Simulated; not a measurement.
## Polarisability and absorbance of two-dimensional MgBr2 (model structure)

Aim: how much light one layer of MgBr2 (model structure) absorbs, and at which energies. The structure is a model built here, which may or may not match a known phase.

Method: DFT, PBE, plane-wave PAW, default files, scalar-relativistic, independent-particle optical response without local fields.

Most raw output is cut from this account.

## 1. The starting structure

The cell holds 3 atoms: 2 Br and 1 Mg. Cell: a = 3.802 Å, b = 3.802 Å, c = 30.118 Å, α = 90.0°, β = 90.0°, γ = 120.0°. All I replaced by Br in a single layer of MgI2. Vacuum lies along c. The height across the vacuum is the one that the program set for its solve, not the one typed.

## 2. Relaxation

The structure was built or cut out here, so it is relaxed before any spectrum is computed.

This step: DFT, PBE, plane-wave PAW, default files, scalar-relativistic, relaxation.

The input, input.yaml:

```yaml
crystal:
  lattice:
    - [3.80208115, 0.0, 0.0]
    - [-1.90104057, 3.29269886, 0.0]
    - [0.0, 0.0, 19.44]
  atoms:
    - { symbol: Br, position: [0.0, 0.0, 0.58125559] }
    - { symbol: Br, position: [0.66666667, 0.33333333, 0.41874441] }
    - { symbol: Mg, position: [0.33333333, 0.66666667, 0.5] }
  periodic: [true, true, false]
kpoints:
  mp_grid: { grid: [8, 8, 1] }
scf:
  occupations: { method: fermi_dirac, width: 0.05 }
hamiltonian:
  xc: pbe
  pseudopotentials: { kind: paw }
output:
  forces: true
  stress: true
relax:
  f_tol: 0.02
  max_steps: 50
  cell: {}
```

Launch:

```bash
dft run input.yaml --threads 4 --pin off --max-ram 8192MiB --backend cpu --events-out ev --progress --plain --runs-dir out
```

Wall time 4.7 s (4 threads of Intel Xeon Platinum 8559C (Emerald Rapids), shared host); peak memory 0.64 GiB; 16 s of CPU time.

With the open boundary the program solves in a cell lengthened to 30.1 Å along the normal; volumes below are of that cell.

Relaxation path:

```tsv
step	energy less that of the first step (eV)	largest force component (eV/Å)	volume (Å³)
1	0.0000	0.2526	377.06
2	-0.0089	0.3206	389.44
3	-0.0245	0.0413	387.46
4	-0.0259	0.0106	389.73
5	-0.0266	0.0020	392.94
6*	-0.0267	0.0021	392.94
```

Relaxation steps marked * repeat the geometry before them on a plane-wave basis chosen anew for their cell, so energy and pressure can jump there.

The run keeps the 12 symmetry operations that it works with, so distortions that break them were not tested.

```tsv
cell as run	before	after	change
a (Å)	3.802	3.881	+2.1 %
b (Å)	3.802	3.881	+2.1 %
```

The atoms that moved most (Å, along periodic axes as changes of fractional coordinates times the final cell, across vacuum about the mean position):

```tsv
atom	dx	dy	dz	length
Br2	0.000	0.000	0.072	0.072
Br1	0.000	0.000	-0.072	0.072
```

The relaxed structure:

```xyz
3
Lattice="3.8813 0.0000 0.0000 -1.9407 3.3613 0.0000 0.0000 0.0000 30.1184" Properties=species:S:1:pos:R:3
Br    0.0000    0.0000   11.2280
Br    1.9407    1.1204    8.2120
Mg    0.0000    2.2409    9.7200
```

The relaxation ends with a largest force component of 0.0021 eV/Å.

## 3. Ground state and bands

The self-consistent density comes first; it also tells whether there is a gap, which decides the occupations and the need for a Drude term.

This step: DFT, PBE, plane-wave PAW, default files, scalar-relativistic, ground state.

The cell differs from the one that the last finished run ended in (c 30.118 → 18.020 Å).

The input, input.yaml:

```yaml
crystal:
  lattice:
    - [3.8813211263, -2.9e-09, 0.0]
    - [-1.9406605606, 3.3613226971, 0.0]
    - [0.0, 0.0, 18.02]
  atoms:
    - { symbol: Br, position: [0.0, 0.0, 0.5836837474] }
    - { symbol: Br, position: [0.6666666667, 0.3333333333, 0.4163162526] }
    - { symbol: Mg, position: [0.3333333333, 0.6666666667, 0.5] }
kpoints:
  mp_grid: { grid: [8, 8, 1] }
  band_path:
    path:
      - [0.0, 0.0, 0.0]
      - [0.5, 0.0, 0.0]
      - [0.33333333, 0.33333333, 0.0]
      - [0.0, 0.0, 0.0]
    npoints: 20
scf:
  occupations: { method: fermi_dirac, width: 0.05 }
  n_extra_bands: 7
hamiltonian:
  xc: pbe
  pseudopotentials: { kind: paw }
output:
  forces: true
  stress: true
  populations: true
  write_bands: true
```

Elapsed: 1.6 s, on 4 threads; peak memory 0.53 GiB; 5.6 s of CPU time.

This step gave:

```
free energy                  : -7494.6865 eV
Fermi energy                 : -1.623 eV
gap by band count            : 4.767 eV
electrons                    : 24
symmetry operations          : 12
gap on the k-mesh            : 4.767 eV
gap on the path              : 4.767 eV
least direct gap on the path : 4.767 eV
```

There is a gap, 4.77 eV on the path, so no carriers' term is needed.

Electronic bands along the path, in eV, zero at the Fermi level; v1 is the highest filled band, c1 the lowest empty one:

```tsv
point	v4	v3	v2	v1	c1	c2	c3	c4
Γ	-2.74	-2.74	-2.42	-2.42	2.34	3.60	4.75	4.76
halfway	-3.49	-3.15	-2.72	-2.60	3.58	4.33	5.16	5.51
M	-3.51	-3.47	-2.93	-2.80	3.01	4.39	5.02	6.27
halfway	-4.05	-3.63	-3.05	-2.87	3.58	5.15	5.54	6.34
K	-4.64	-4.03	-2.98	-2.98	3.93	5.76	5.76	7.04
halfway	-3.85	-3.10	-2.97	-2.67	3.92	4.93	5.01	5.85
Γ	-2.74	-2.74	-2.42	-2.42	2.34	3.60	4.75	4.76
```

## 4. Spectrum

The spectrum is a sum over vertical transitions between filled and empty bands at the fixed density, so many empty bands are needed.

This step: DFT, PBE, plane-wave PAW, default files, scalar-relativistic, independent-particle optical response without local fields.

input.yaml, the sections that differ from step 3:

```yaml
kpoints:
  mp_grid: { grid: [8, 8, 1] }
scf:
  occupations: { method: fixed }
output:
  optics:
    e_range: [0, 12]
    de: 0.05
    sigma: 0.15
    nscf_kmesh: { grid: [15, 15, 1] }
    bands: { spectra_wanted_up_to: 12 }
# crystal, hamiltonian: as in step 3
```

It took 8.2 s on 4 threads; peak memory 1.1 GiB.

This step gave:

| Item | Value |
| --- | --- |
| static polarisability along x | 1.421 Å |
| onset (0.5 % absorbance, or the direct gap if higher) | 4.767 eV |
| strongest absorbance peak | 9.901 eV |
| peak absorbance | 18.83 % |
| least direct gap on the mesh | 4.767 eV |
| bands summed | 41 |
| spectra valid up to | 17.28 eV |
| program's estimate of the k-sum error in Im epsilon | 0.06 % |
| electrons in the f-sum | 14.16 |

Absorbance of the free sheet, E ∥ x or y against photon energy; read off at these points:

```tsv
photon energy (eV)	absorbance of the free sheet, E ∥ x or y (%)
4.250	0
4.500	0.0147
4.750	1.11
5.000	2.40
5.250	2.34
5.500	2.35
5.750	2.42
6.000	2.89
6.250	3.99
6.500	9.43
6.750	14.9
7.000	15.4
7.200	17.7
7.250	17.4
7.500	13.5
7.750	10.7
8.000	12.6
8.100	13.2
8.250	11.9
8.500	14.5
8.600	15.9
8.750	14.1
9.000	15.0
9.150	16.4
9.250	15.5
9.500	14.0
9.750	17.8
9.900	18.8
10.000	18.2
10.250	13.9
10.500	9.83
10.750	7.65
11.000	6.72
11.250	6.16
11.500	6.92
11.750	7.22
12.000	6.88
```

The Im polarisability per area, E ∥ x or y has structure finer than the step of the table below, so its rows give means over 0.25 eV, whole bins alone (the curve runs from 0 to 12 eV). Peaks (eV: height): 7.200: 4.74, 8.600: 3.49, 9.150: 3.41, 9.900: 3.73.

The Im polarisability per area, E ∥ x or y by photon energy; means over each step:

```tsv
photon energy (eV)	Im polarisability per area, E ∥ x or y (Å)
4.25	1.8e-5
4.50	0.0182
4.75	0.380
5.00	0.752
5.25	0.720
5.50	0.690
5.75	0.685
6.00	0.789
6.25	1.11
6.50	2.55
6.75	4.01
7.00	4.22
7.25	4.47
7.50	3.29
7.75	2.51
8.00	2.78
8.25	2.64
8.50	3.09
8.75	3.03
9.00	3.11
9.25	3.11
9.50	2.77
9.75	3.46
10.00	3.48
10.25	2.50
10.50	1.66
10.75	1.23
11.00	1.03
11.25	0.933
11.50	1.01
11.75	1.04
```

The Re polarisability per area, E ∥ x or y by photon energy:

photon energy (eV), Re polarisability per area, E ∥ x or y (Å) and a bar from the least value:
```
     0.00       1.42 ################
     0.25       1.42 ################
     0.50       1.43 ################
     0.75       1.43 ################
     1.00       1.44 ################
     1.25       1.46 ################
     1.50       1.47 ################
     1.75       1.49 ################
     2.00       1.52 ################
     2.25       1.55 #################
     2.50       1.58 #################
     2.75       1.62 #################
     3.00       1.67 #################
     3.25       1.73 #################
     3.50       1.80 ##################
     3.75       1.88 ##################
     4.00       1.99 ###################
     4.25       2.13 ###################
     4.50       2.37 ####################
     4.75       2.80 ######################
     5.00       2.50 #####################
     5.25       2.43 ####################
     5.50       2.51 #####################
     5.75       2.73 ######################
     6.00       3.13 ########################
     6.25       3.76 ##########################
     6.50       4.60 ##############################
     6.75       3.26 ########################
     7.00       2.37 ####################
     7.25       0.82 #############
     7.50       0.01 ##########
     7.75       0.46 ############
     8.00       0.89 ##############
     8.25       0.48 ############
     8.50       1.02 ##############
     8.75      -0.01 ##########
     9.00       0.35 ###########
     9.25      -0.53 #######
     9.50      -0.16 #########
     9.75      -0.29 ########
    10.00      -1.62 ###
    10.25      -2.22 
    10.50      -2.05 #
    10.75      -1.72 ##
    11.00      -1.40 ####
    11.25      -1.19 #####
    11.50      -0.95 ######
    11.75      -1.05 #####
    12.00      -1.04 #####
```

## 5. Static response with local fields

Perturbation theory gives the static response with local fields and the functional's kernel, and it needs no empty bands.

This step: DFT, PBE, plane-wave PAW, default files, scalar-relativistic, static field response by perturbation theory with local fields.

input.yaml, the sections that differ from step 4:

```yaml
crystal:
  lattice:
    - [3.8813211263, -2.9e-09, 0.0]
    - [-1.9406605606, 3.3613226971, 0.0]
    - [0.0, 0.0, 18.02]
  atoms:
    - { symbol: Br, position: [0.0, 0.0, 0.5836837474] }
    - { symbol: Br, position: [0.6666666667, 0.3333333333, 0.4163162526] }
    - { symbol: Mg, position: [0.3333333333, 0.6666666667, 0.5] }
  periodic: [true, true, false]
dielectric: {}
# kpoints, scf, hamiltonian: as in step 4
# output: removed
```

The job ended after 18 s (4 threads; peak memory 1.1 GiB; 62 s of CPU time).

Read-outs, printed or worked out from the files:

```
static polarisability along x : 1.25 Å
```

Polarisability per area with local fields (Å):

```
1.25 0.00 0.00
0.00 1.25 0.00
0.00 0.00 0.35
```

Diagonal elements. Born, by row:

```tsv
atom	Z*xx (e)	Z*yy (e)	Z*zz (e)
Br1	-1.189	-1.189	-0.244
Br2	-1.189	-1.189	-0.244
Mg3	2.379	2.379	0.487
```

The principal values of the polarisability per area with local fields are 0.35, 1.25 and 1.25 Å.

## 6. Results

| Property | Result |
| --- | --- |
| gap on the path | 4.77 eV |
| least direct gap on the path | 4.77 eV |
| static polarisability along x | 1.42 Å |
| onset (0.5 % absorbance, or the direct gap if higher) | 4.77 eV |
| strongest absorbance peak | 9.90 eV |
| peak absorbance | 18.8 % |
| static polarisability along x (static response with local fields) | 1.25 Å |

At this level (PBE, independent particles) the MgBr2 sheet has a static in-plane polarisability of 1.42 Å (1.25 Å with local fields) and absorbs 0.0 % of green light at normal incidence. The gap on the path is direct, 4.77 eV. Lines 0.15 eV wide carry a tail of absorption under the direct gap, past the threshold already at 4.67 eV. In the base run the highest peak of the absorbance is 18.8 % of normally incident light, at 9.90 eV (E ∥ x, up to 12 eV). With local fields and the functional's kernel the static response is 1.25 against 1.42 for independent particles (-12 %). In the base spectrum excitons and phonon-assisted transitions are missing, and so are local fields; PBE gaps are as a rule too small, which pulls the onset down and the polarisability up. In the base run ε includes the program's bounded estimate of what the bands above those summed add. In the base run the cell is 18.0 Å high, and the in-plane polarisability is (ε − 1) times that height over 4π; a run in another cell uses its own height.

[Logs are printed without paths, hosts, clocks, repeated set-up lines and the standing remarks that a program may print on its own settings, such as how far it seeks lower states.]

[Hosts, paths, dates, database ids (printed as entryN), source tags and the programs' standing remarks are cut or masked in the printed files.]
